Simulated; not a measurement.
**Fe2Si: which magnetic order is lowest**

Does Fe2Si prefer parallel or opposed moments?

Method: PBEsol; plane-wave spin-polarised DFT, collinear, default PAW files, self-consistent single point.

Most raw output is cut from this account.

## (1) Set-up

The structure is tetragonal, space group P4/mmm (No. 123). Conventional cell: a = 2.797 Å, b = 2.797 Å, c = 8.332 Å, α = 90.00°, β = 90.00°, γ = 90.00°. Nearest to Fe lie 4 Si at 2.38 Å and 4 Fe at 2.45 Å. Fe has 8 Si at 2.42 Å nearest. Nearest to Fe lie 12 Fe at 2.45 to 2.80 Å and 2 Si at 2.77 Å. Nearest to Si lie 9 Fe at 2.38 to 2.77 Å and 5 Si at 2.80 Å. Farther neighbours are not listed.

As a file:

```cif
data_structure
_symmetry_space_group_name_H-M 'P 1'
_symmetry_Int_Tables_number 1
_cell_length_a 2.7972
_cell_length_b 2.7972
_cell_length_c 8.3317
_cell_angle_alpha 90.000
_cell_angle_beta 90.000
_cell_angle_gamma 90.000
_cell_volume 65.19
loop_
_atom_site_label
_atom_site_type_symbol
_atom_site_fract_x
_atom_site_fract_y
_atom_site_fract_z
_atom_site_occupancy
Fe1 Fe 0.00000 0.00000 0.82617 1
Fe2 Fe 0.00000 0.00000 0.17383 1
Fe3 Fe 0.00000 0.00000 0.50000 1
Fe4 Fe 0.50000 0.50000 0.00000 1
Si5 Si 0.50000 0.50000 0.33195 1
Si6 Si 0.50000 0.50000 0.66805 1
```

## (2) Order 1, typed as ferro ++++

The first start has every moment pointing the same way.

Contents of input.yaml:

```yaml
crystal:
  lattice:
    - [2.797184, 0.0, 0.0]
    - [0.0, 2.797184, 0.0]
    - [0.0, 0.0, 8.331661]
  atoms:
    - { symbol: Fe, position: [0.0, 0.0, 0.826166], spin: 2.8 }
    - { symbol: Fe, position: [0.0, 0.0, 0.173834], spin: 2.8 }
    - { symbol: Fe, position: [0.0, 0.0, 0.5], spin: 2.8 }
    - { symbol: Fe, position: [0.5, 0.5, 0.0], spin: 2.8 }
    - { symbol: Si, position: [0.5, 0.5, 0.331949] }
    - { symbol: Si, position: [0.5, 0.5, 0.668051] }
magnetization:
  spin_polarized: true
kpoints:
  mp_grid: { grid: [12, 12, 4] }
hamiltonian:
  xc: pbesol
scf:
  occupations: { method: fermi_dirac, width: 0.15 }
  lower_state_search: "off"
checkpoint:
  write: ground.run
  compress: false
  write_wavefunctions: false
  write_every: 100000
```

Launch:

```console
dft run input.yaml --threads 4 --pin off --max-ram 8192MiB --backend cpu --events-out ev --progress --plain --runs-dir out
```

It took 46 s on 4 threads of AMD EPYC 7571, shared host; peak memory 0.7 GiB; 2.9 min of CPU time.

Site moment by atom:

| atom | site moment (μB) |
| --- | --- |
| Fe1 | 1.03 |
| Fe2 | 1.03 |
| Fe3 | -0.13 |
| Fe4 | 2.61 |
| Si5 | -0.02 |
| Si6 | -0.02 |

The run ends ferromagnetic, with moments up to 2.61 μB; some typed moments fell under 0.15 μB.

## (3) Start 2: antiferro ++−−

Opposed moments come next; the k mesh has the same density, so that energies compare.

input.yaml, as its differences from that of step 2:

```diff
@@ -8,4 +8,4 @@
     - { symbol: Fe, position: [0.0, 0.0, 0.173834], spin: 2.8 }
-    - { symbol: Fe, position: [0.0, 0.0, 0.5], spin: 2.8 }
-    - { symbol: Fe, position: [0.5, 0.5, 0.0], spin: 2.8 }
+    - { symbol: Fe, position: [0.0, 0.0, 0.5], spin: -2.8 }
+    - { symbol: Fe, position: [0.5, 0.5, 0.0], spin: -2.8 }
     - { symbol: Si, position: [0.5, 0.5, 0.331949] }
```

It took 66 s on 4 threads; peak memory 0.72 GiB.

Site moment by atom:

| atom | site moment (μB) |
| --- | --- |
| Fe1 | -1.03 |
| Fe2 | -1.03 |
| Fe3 | 0.13 |
| Fe4 | -2.61 |
| Si5 | 0.02 |
| Si6 | 0.02 |

The run ends ferromagnetic, with moments up to 2.61 μB; some typed moments turned over.

## (4) Order 3, typed as antiferro +−+−

The density is converged from the given moments; the state reached depends on that start.

input.yaml, the sections that differ from step 3:

```yaml
crystal:
  lattice:
    - [2.797184, 0.0, 0.0]
    - [0.0, 2.797184, 0.0]
    - [0.0, 0.0, 8.331661]
  atoms:
    - { symbol: Fe, position: [0.0, 0.0, 0.826166], spin: 2.8 }
    - { symbol: Fe, position: [0.0, 0.0, 0.173834], spin: -2.8 }
    - { symbol: Fe, position: [0.0, 0.0, 0.5], spin: 2.8 }
    - { symbol: Fe, position: [0.5, 0.5, 0.0], spin: -2.8 }
    - { symbol: Si, position: [0.5, 0.5, 0.331949] }
    - { symbol: Si, position: [0.5, 0.5, 0.668051] }
# magnetization, kpoints, hamiltonian, scf, checkpoint: as in step 3
```

Elapsed: 1.9 min, on 4 threads; peak memory 0.69 GiB.

Site moment by atom:

| atom | site moment (μB) |
| --- | --- |
| Fe1 | -1.03 |
| Fe2 | -1.03 |
| Fe3 | 0.13 |
| Fe4 | -2.61 |
| Si5 | 0.02 |
| Si6 | 0.02 |

The run ends ferromagnetic, with moments up to 2.61 μB; some typed moments turned over.

## (5) Start 4: antiferro q=(0,1/2,0) +−−++−+−

Wavevectors q are in fractions of the reciprocal vectors of the first cell as typed.

The cell is doubled to 12 atoms to hold this order.

input.yaml, the sections that differ from step 4:

```yaml
crystal:
  lattice:
    - [2.797184, 0.0, 0.0]
    - [0.0, 5.594368, 0.0]
    - [0.0, 0.0, 8.331661]
  atoms:
    - { symbol: Fe, position: [0.0, 0.0, 0.826166], spin: 2.8 }
    - { symbol: Fe, position: [0.0, 0.5, 0.826166], spin: -2.8 }
    - { symbol: Fe, position: [0.0, 0.0, 0.173834], spin: -2.8 }
    - { symbol: Fe, position: [0.0, 0.5, 0.173834], spin: 2.8 }
    - { symbol: Fe, position: [0.0, 0.0, 0.5], spin: 2.8 }
    - { symbol: Fe, position: [0.0, 0.5, 0.5], spin: -2.8 }
    - { symbol: Fe, position: [0.5, 0.25, 0.0], spin: 2.8 }
    - { symbol: Fe, position: [0.5, 0.75, 0.0], spin: -2.8 }
    - { symbol: Si, position: [0.5, 0.25, 0.331949] }
    - { symbol: Si, position: [0.5, 0.75, 0.331949] }
    - { symbol: Si, position: [0.5, 0.25, 0.668051] }
    - { symbol: Si, position: [0.5, 0.75, 0.668051] }
kpoints:
  mp_grid: { grid: [12, 6, 4] }
# magnetization, hamiltonian, scf, checkpoint: as in step 4
```

Run time: 4.6 min. Hardware: 4 threads; peak memory 1.6 GiB; 18 min of CPU time.

The run ends antiferromagnetic, with moments up to 2.55 μB; some typed moments fell under 0.15 μB, 27.4 meV an atom above the first run in free energy.

## (6) Order 5, typed as antiferro q=(0,1/2,1/2) +−+−−++−

A self-consistent run from these starting moments shows which magnetic state they lead to.

The cell is doubled to 12 atoms to hold this order.

This run holds the same structure in another cell (c 8.332 → 8.789 Å, α 90.0 → 71.4°).

input.yaml, the sections that differ from step 5:

```yaml
crystal:
  lattice:
    - [2.797184, 0.0, 0.0]
    - [0.0, 5.594368, 0.0]
    - [0.0, 2.797184, 8.331661]
  atoms:
    - { symbol: Fe, position: [0.0, 0.586917, 0.826166], spin: 2.8 }
    - { symbol: Fe, position: [0.0, 0.086917, 0.826166], spin: -2.8 }
    - { symbol: Fe, position: [0.0, 0.913083, 0.173834], spin: 2.8 }
    - { symbol: Fe, position: [0.0, 0.413083, 0.173834], spin: -2.8 }
    - { symbol: Fe, position: [0.0, 0.75, 0.5], spin: -2.8 }
    - { symbol: Fe, position: [0.0, 0.25, 0.5], spin: 2.8 }
    - { symbol: Fe, position: [0.5, 0.25, 0.0], spin: 2.8 }
    - { symbol: Fe, position: [0.5, 0.75, 0.0], spin: -2.8 }
    - { symbol: Si, position: [0.5, 0.0840255, 0.331949] }
    - { symbol: Si, position: [0.5, 0.5840255, 0.331949] }
    - { symbol: Si, position: [0.5, 0.9159745, 0.668051] }
    - { symbol: Si, position: [0.5, 0.4159745, 0.668051] }
# magnetization, kpoints, hamiltonian, scf, checkpoint: as in step 5
```

Run time: 2.1 min. Hardware: 4 threads; peak memory 1.7 GiB; 8 min of CPU time.

The run ends antiferromagnetic, with moments up to 2.55 μB; some typed moments fell under 0.15 μB, 27.6 meV an atom above the first run in free energy.

## (7) Run 6 (antiferro q=(0,0,1/2) +−+−−++−)

The cell is doubled to 12 atoms to hold this order.

This run holds the same structure in another cell (b 5.594 → 2.797 Å, c 8.789 → 16.663 Å, α 71.4 → 90.0°).

input.yaml, the sections that differ from step 6:

```yaml
crystal:
  lattice:
    - [2.797184, 0.0, 0.0]
    - [0.0, 2.797184, 0.0]
    - [0.0, 0.0, 16.663322]
  atoms:
    - { symbol: Fe, position: [0.0, 0.0, 0.413083], spin: 2.8 }
    - { symbol: Fe, position: [0.0, 0.0, 0.913083], spin: -2.8 }
    - { symbol: Fe, position: [0.0, 0.0, 0.086917], spin: 2.8 }
    - { symbol: Fe, position: [0.0, 0.0, 0.586917], spin: -2.8 }
    - { symbol: Fe, position: [0.0, 0.0, 0.25], spin: -2.8 }
    - { symbol: Fe, position: [0.0, 0.0, 0.75], spin: 2.8 }
    - { symbol: Fe, position: [0.5, 0.5, 0.0], spin: 2.8 }
    - { symbol: Fe, position: [0.5, 0.5, 0.5], spin: -2.8 }
    - { symbol: Si, position: [0.5, 0.5, 0.1659745] }
    - { symbol: Si, position: [0.5, 0.5, 0.6659745] }
    - { symbol: Si, position: [0.5, 0.5, 0.3340255] }
    - { symbol: Si, position: [0.5, 0.5, 0.8340255] }
kpoints:
  mp_grid: { grid: [12, 12, 2] }
# magnetization, hamiltonian, scf, checkpoint: as in step 6
```

Run time: 2.5 min. Hardware: 4 threads; peak memory 1.2 GiB; 9.9 min of CPU time.

The run ends antiferromagnetic, with moments up to 2.62 μB; some typed moments turned over, 1.49 meV an atom below the first run in free energy.

## (8) Ranking

Lowest of the starts tried; no proof of the ground state; magnetic atoms are those with over 0.25 μB in the lowest state with moments; «order kept» is no where a typed moment turned over or fell under 0.15 μB. Ranking, by row:

| typed order | final state | order kept | energy over the lowest (meV an atom) | energy (meV a magnetic atom) | largest moment (μB) | net moment (μB a cell) | atoms |
| --- | --- | --- | --- | --- | --- | --- | --- |
| antiferro q=(0,0,1/2) +-+--++- | antiferromagnetic | no | 0 | 0 | 2.623 | 0 | 12 |
| antiferro ++-- | ferromagnetic | no | 1.486 | 2.972 | 2.612 | -4.439 | 6 |
| antiferro +-+- | ferromagnetic | no | 1.486 | 2.972 | 2.612 | -4.439 | 6 |
| ferro ++++ | ferromagnetic | no | 1.486 | 2.972 | 2.612 | 4.439 | 6 |
| antiferro q=(0,1/2,0) +--++-+- | antiferromagnetic | no | 28.88 | 57.75 | 2.55 | 0 | 12 |
| antiferro q=(0,1/2,1/2) +-+--++- | antiferromagnetic | no | 29.1 | 58.21 | 2.547 | 0 | 12 |

## (9) What came out

```
lowest state found                : antiferromagnetic (typed antiferro q=(0,0,1/2) +−+−−++−)
largest site moment in that state : 2.62 μB
net moment a cell in that state   : 0 μB
next state                        : ferromagnetic, 2.97 meV a magnetic atom higher
```

What this shows: Of the runs that finished, the antiferromagnetic state from the start «antiferro q=(0,0,1/2) +−+−−++−» lies lowest, with moments up to 2.62 μB, 3.0 meV a magnetic atom below the next, a ferromagnetic state. These are free energies at a smearing of 0.15 eV; extrapolated to zero width the step to the next state is 5.14 meV a magnetic atom.

What this leaves open: Only free energies at a smearing of 0.15 eV are compared; with states at the Fermi level the differences shift at zero width. Only 4 distinct collinear end states were compared; further patterns, canted and longer-period orders are not in the ranking. The cell is a computed entry of a database, at its computed volume; whether it is the phase that this substance takes at low temperature was not checked, so the results belong to this structure alone. The program's own search for lower states was off in the run that this rests on.

[Logs and program files are shortened in this print: banners, set-up blocks, solver, clock and traceback lines can be left out without a mark of their own.]

[Logs are printed without paths, hosts, clocks, repeated set-up lines and the standing remarks that a program may print on its own settings, such as how far it seeks lower states.]

[Hosts, paths, dates, database ids (printed as entryN), source tags and the programs' standing remarks are cut or masked in the printed files.]

[Where a cell is said to come from a database of computed structures, the database is the Materials Project.]
